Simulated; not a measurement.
# CsPbBr3 (Pm-3m): the gap under strain at three levels, part 2 of 2

Wanted: gap changes of CsPbBr3 (Pm-3m) under several strains (per length; ions relaxed at each).

A semilocal functional, HSE06 and G0W0, plane waves, PAW. Known limits of the many-body steps: not at the basis limit; no spin-orbit coupling.

So far. Step 16 (Uniaxial along z +2.0 %: G0W0): The gap on the mesh goes from 1.67 eV to 2.80 eV, a correction of +1.12 eV. Between the two edge states, bare exchange in place of the xc potential would open the gap by 5.17 eV, and correlation takes back 4.05 eV. Step 17 (Uniaxial along z +2.0 %: HSE06): The gap stands +0.68 eV against PBE.

**18. Biaxial in xy +1.5 %: relaxing the ions**

This step: DFT, PBE, plane waves, PAW; PAW set soft_1.

The cell differs from the one that the last finished run ended in (a 5.949 → 6.038 Å, b 5.949 → 6.038 Å, c 6.068 → 5.949 Å).

File input.yaml:

```yaml
crystal:
  lattice:
    - [6.0378602823, 0.0, 0.0]
    - [0.0, 6.0378602823, 0.0]
    - [0.0, 0.0, 5.94863082]
  atoms:
    - { symbol: Cs, position: [0.0, 0.0, 0.0] }
    - { symbol: Pb, position: [0.5, 0.5, 0.5] }
    - { symbol: Br, position: [0.5, 0.5, 0.0] }
    - { symbol: Br, position: [0.5, 0.0, 0.5] }
    - { symbol: Br, position: [0.0, 0.5, 0.5] }
kpoints:
  mp_grid: { grid: [4, 4, 4] }
hamiltonian:
  xc: pbe
  pseudopotentials: { kind: paw, paw: { folder: soft_1 } }
scf:
  occupations: { method: fermi_dirac, width: 0.02 }
relax:
  f_tol: 0.01
```

The run is started by

```
$ dft run input.yaml --threads 3 --pin off --max-ram 92160MiB --backend cuda --events-out ev --progress --plain --runs-dir out --devices 1 --max-vram 13GiB
```

Run time: 3.9 s. Hardware: 1 × NVIDIA H100 80GB HBM3 (shared by 6 runs) with 3 threads of AMD EPYC 7R13 (Zen 3), shared host; peak memory 0.94 GiB; 3.5 s of CPU time.

The forces vanish from the start, and no atom moves.

**19. Biaxial in xy +1.5 %: PBE**

input.yaml, the sections that differ from step 18:

```yaml
kpoints:
  mp_grid: { grid: [4, 4, 4] }
  band_path:
    path: [[0.0, 0.0, 0.0], [0.0, 0.5, 0.0], [0.5, 0.5, 0.0], [0.5, 0.5, 0.5]]
    npoints: 1
scf:
  occupations: { method: fermi_dirac, width: 0.02 }
  n_extra_bands: 5
output:
  eigenvalues: true
  forces: true
  stress: true
  write_density: true
  write_potential: true
  elf: true
  volumetric_format: npy
# crystal, hamiltonian: as in step 18
# relax: removed
```

Elapsed: 5.8 s, on 1 × NVIDIA H100 80GB HBM3 (shared by 6 runs) with 3 threads; peak memory 0.99 GiB.

Numbers from this step:

| Item | Value |
| --- | --- |
| pressure | 0.03282 GPa |
| gap | 1.760 eV |
| valence top at | R |
| conduction bottom at | R |
| least direct gap | 1.760 eV |

The gap is direct, at (0.500, 0.500, 0.500).

**20. Biaxial in xy +1.5 %: G0W0**

This step: G0W0 on PBE, plane waves, PAW; PAW set soft_1.

input.yaml, the sections that differ from step 19:

```yaml
kpoints:
  mp_grid: { grid: [4, 4, 4] }
scf:
  occupations: { method: fixed }
gw:
  n_empty_bands: 791
  ecut_chi: 140
  qp_bands: [v2, c2]
  qp_kpoints: band_edges
  screening: { model: contour_deformation }
# crystal, hamiltonian: as in step 19
# output: removed
```

Elapsed: 73 s, on 1 × NVIDIA H100 80GB HBM3 (shared by 6 runs) with 3 threads; peak memory 4.3 GiB; 2.2 min of CPU time.

Numbers from this step:

| Item | Value |
| --- | --- |
| bands summed | 813 |
| RPA ε∞ on this mesh (eigenvalues) | 4.873, 4.873, 5.049 |
| plane waves in the screening matrix | 799 |
| G0W0 gap on the mesh | 2.901 eV |
| k of the valence top | -0.5, -0.5, -0.5 |
| k of the conduction bottom | -0.5, -0.5, -0.5 |
| starting gap on the mesh | 1.760 eV |
| least direct G0W0 gap on the computed points | 2.901 eV |

The gap on the mesh goes from 1.76 eV to 2.90 eV, a correction of +1.14 eV. Between the two edge states, bare exchange in place of the xc potential would open the gap by 5.21 eV, and correlation takes back 4.07 eV.

**21. Biaxial in xy +1.5 %: HSE06**

This step: DFT, HSE06, plane waves, PAW; PAW set soft_1.

Edit input.yaml of step 20 so:

```diff
@@ -12,5 +12,8 @@
 kpoints:
-  mp_grid: { grid: [4, 4, 4] }
+  mp_grid: { grid: [2, 2, 2] }
+  band_path:
+    path: [[0.0, 0.0, 0.0], [0.0, 0.5, 0.0], [0.5, 0.5, 0.0], [0.5, 0.5, 0.5]]
+    npoints: 1
 hamiltonian:
-  xc: pbe
+  xc: hse06
   pseudopotentials: { kind: paw, paw: { folder: soft_1 } }
@@ -18,7 +21,4 @@
   occupations: { method: fixed }
-gw:
-  n_empty_bands: 791
-  ecut_chi: 140
-  qp_bands: [v2, c2]
-  qp_kpoints: band_edges
-  screening: { model: contour_deformation }
+  n_extra_bands: 5
+output:
+  eigenvalues: true
```

The job ended after 12 s (1 × NVIDIA H100 80GB HBM3 (shared by 6 runs) with 3 threads; peak memory 1.1 GiB).

This step gave:

```yaml
gap: 2.446 eV
valence_top_at: R
conduction_bottom_at: R
least_direct_gap: 2.446 eV
```

The gap stands +0.69 eV against PBE.

**22. Uniaxial along x -1.5 %: relaxing the ions**

This step: DFT, PBE, plane waves, PAW; PAW set soft_1.

The cell differs from the one that the last finished run ended in (a 6.038 → 5.859 Å, b 6.038 → 5.949 Å).

File input.yaml:

```yaml
crystal:
  lattice:
    - [5.8594013577, 0.0, 0.0]
    - [0.0, 5.94863082, 0.0]
    - [0.0, 0.0, 5.94863082]
  atoms:
    - { symbol: Cs, position: [0.0, 0.0, 0.0] }
    - { symbol: Pb, position: [0.5, 0.5, 0.5] }
    - { symbol: Br, position: [0.5, 0.5, 0.0] }
    - { symbol: Br, position: [0.5, 0.0, 0.5] }
    - { symbol: Br, position: [0.0, 0.5, 0.5] }
kpoints:
  mp_grid: { grid: [4, 4, 4] }
hamiltonian:
  xc: pbe
  pseudopotentials: { kind: paw, paw: { folder: soft_1 } }
scf:
  occupations: { method: fermi_dirac, width: 0.02 }
relax:
  f_tol: 0.01
```

Wall time 3.5 s (1 × NVIDIA H100 80GB HBM3 (shared by 6 runs) with 3 threads); peak memory 0.96 GiB; 3.2 s of CPU time.

The forces vanish from the start, and no atom moves.

**23. Uniaxial along x -1.5 %: PBE**

Edit input.yaml of step 22 so:

```diff
@@ -13,2 +13,5 @@
   mp_grid: { grid: [4, 4, 4] }
+  band_path:
+    path: [[0.0, 0.0, 0.0], [0.0, 0.5, 0.0], [0.5, 0.5, 0.0], [0.5, 0.5, 0.5]]
+    npoints: 1
 hamiltonian:
@@ -18,3 +21,6 @@
   occupations: { method: fermi_dirac, width: 0.02 }
-relax:
-  f_tol: 0.01
+  n_extra_bands: 5
+output:
+  eigenvalues: true
+  forces: true
+  stress: true
```

Elapsed: 4.3 s, on 1 × NVIDIA H100 80GB HBM3 (shared by 6 runs) with 3 threads; peak memory 0.95 GiB; 4.4 s of CPU time.

Numbers from this step:

```
pressure             : 0.9673 GPa
gap                  : 1.595 eV
valence top at       : R
conduction bottom at : R
least direct gap     : 1.595 eV
```

The gap is direct, at (0.500, 0.500, 0.500).

**24. Uniaxial along x -1.5 %: G0W0**

This step: G0W0 on PBE, plane waves, PAW; PAW set soft_1.

input.yaml, the sections that differ from step 23:

```yaml
kpoints:
  mp_grid: { grid: [4, 4, 4] }
scf:
  occupations: { method: fixed }
gw:
  n_empty_bands: 791
  ecut_chi: 140
  qp_bands: [v2, c2]
  qp_kpoints: band_edges
  screening: { model: contour_deformation }
# crystal, hamiltonian: as in step 23
# output: removed
```

Wall time 50 s (1 × NVIDIA H100 80GB HBM3 (shared by 6 runs) with 3 threads); peak memory 4 GiB.

Numbers from this step:

* bands summed: 813
* RPA ε∞ on this mesh (eigenvalues): 5.316, 5.316, 5.511
* plane waves in the screening matrix: 751
* G0W0 gap on the mesh: 2.680 eV
* k of the valence top: -0.5, -0.5, -0.5
* k of the conduction bottom: -0.5, -0.5, -0.5
* starting gap on the mesh: 1.595 eV
* least direct G0W0 gap on the computed points: 2.680 eV

The gap on the mesh goes from 1.59 eV to 2.68 eV, a correction of +1.09 eV. Between the two edge states, bare exchange in place of the xc potential would open the gap by 5.07 eV, and correlation takes back 3.99 eV.

**25. Uniaxial along x -1.5 %: HSE06**

This step: DFT, HSE06, plane waves, PAW; PAW set soft_1.

File input.yaml:

```yaml
crystal:
  lattice:
    - [5.8594013577, 0.0, 0.0]
    - [0.0, 5.94863082, 0.0]
    - [0.0, 0.0, 5.94863082]
  atoms:
    - { symbol: Cs, position: [0.0, 0.0, 0.0] }
    - { symbol: Pb, position: [0.5, 0.5, 0.5] }
    - { symbol: Br, position: [0.5, 0.5, 0.0] }
    - { symbol: Br, position: [0.5, 0.0, 0.5] }
    - { symbol: Br, position: [0.0, 0.5, 0.5] }
kpoints:
  mp_grid: { grid: [2, 2, 2] }
  band_path:
    path: [[0.0, 0.0, 0.0], [0.0, 0.5, 0.0], [0.5, 0.5, 0.0], [0.5, 0.5, 0.5]]
    npoints: 1
hamiltonian:
  xc: hse06
  pseudopotentials: { kind: paw, paw: { folder: soft_1 } }
scf:
  occupations: { method: fixed }
  n_extra_bands: 5
output:
  eigenvalues: true
  write_density: true
  write_potential: true
  elf: true
  volumetric_format: npy
```

The job ended after 11 s (1 × NVIDIA H100 80GB HBM3 (shared by 6 runs) with 3 threads; peak memory 1.1 GiB).

Numbers from this step:

- gap: 2.269 eV
- valence top at: R
- conduction bottom at: R
- least direct gap: 2.269 eV

The gap stands +0.67 eV against PBE.

**26. Gaps under strain**

Gaps in eV; G0W0 is the start's gap plus the shift on one mesh and one count of bands for all cells.

```csv
strain,PBE,G0W0@PBE,HSE06,"change, PBE","change, G0W0@PBE","change, HSE06"
unstrained,1.69,2.80,2.37,-,-,-
hydrostatic +3.0 %,1.97,3.17,2.67,+0.280,+0.377,+0.302
hydrostatic +4.0 %,2.04,3.27,2.75,+0.352,+0.474,+0.380
uniaxial along z +2.0 %,1.67,2.80,2.35,−0.014,+0.001,−0.015
biaxial in xy +1.5 %,1.76,2.90,2.45,+0.071,+0.103,+0.077
uniaxial along x -1.5 %,1.59,2.68,2.27,−0.094,−0.117,−0.100
```

**27. Outcome**

| Item | Value |
| --- | --- |
| unstrained | PBE 1.69, G0W0@PBE 2.80, HSE06 2.37 eV |
| hydrostatic +3.0 % | PBE 1.97, G0W0@PBE 3.17, HSE06 2.67 eV |
| hydrostatic +4.0 % | PBE 2.04, G0W0@PBE 3.27, HSE06 2.75 eV |
| uniaxial along z +2.0 % | PBE 1.67, G0W0@PBE 2.80, HSE06 2.35 eV |
| biaxial in xy +1.5 % | PBE 1.76, G0W0@PBE 2.90, HSE06 2.45 eV |
| uniaxial along x -1.5 % | PBE 1.59, G0W0@PBE 2.68, HSE06 2.27 eV |

In words: Hydrostatic +3.0 %: the G0W0@PBE gap changes by +0.38 eV. Hydrostatic +4.0 %: the G0W0@PBE gap changes by +0.47 eV. Uniaxial along z +2.0 %: the G0W0@PBE gap changes by under 0.03 eV, which these settings can't resolve. Biaxial in xy +1.5 %: the G0W0@PBE gap changes by +0.10 eV. The slope for hydrostatic strain is +0.119 eV for each per cent, between unstrained and hydrostatic +4.0 %. The slope for biaxial xy strain is +0.069 eV for each per cent, between unstrained and biaxial in xy +1.5 %. The slope for uniaxial x strain is +0.078 eV for each per cent, between uniaxial along x -1.5 % and unstrained. PBE misses the unstrained G0W0@PBE gap by −1.11 eV but its changes by 0.122 eV at most. HSE06 misses the unstrained G0W0@PBE gap by −0.43 eV but its changes by 0.094 eV at most. Levels are read on the mesh, at the zone's corners and at the band edges found on the unstrained path, so a valley that moves off them is missed. The count of screening plane waves jumps between cells, which leaves noise of a few hundredths of an eV in G0W0. Where an edge is built on 6p states of lead, bismuth or thallium, scalar-relativistic gaps usually stand too wide, by a few tenths to over one eV. This is the ideal cubic cell; many perovskites, halides above all, are cubic only on average, and local tilts or off-centring can widen the gap. The many-body steps are scalar-relativistic: spin-orbit coupling is not in them.

[Paths, hosts, dates, memory and timing lines, banners, echoed tables and standing remarks are left out of the program output.]

[Logs are printed without paths, hosts, clocks, repeated set-up lines and the standing remarks that a program may print on its own settings, such as how far it seeks lower states.]

[Runs of the session that timed out or met a known fault of the program may be left out.]

[Cells called generated may have been cut or substituted from an entry of the Crystallography Open Database or the Materials Project.]

[Hosts, paths, dates, database ids (printed as entryN), source tags and the programs' standing remarks are cut or masked in the printed files.]
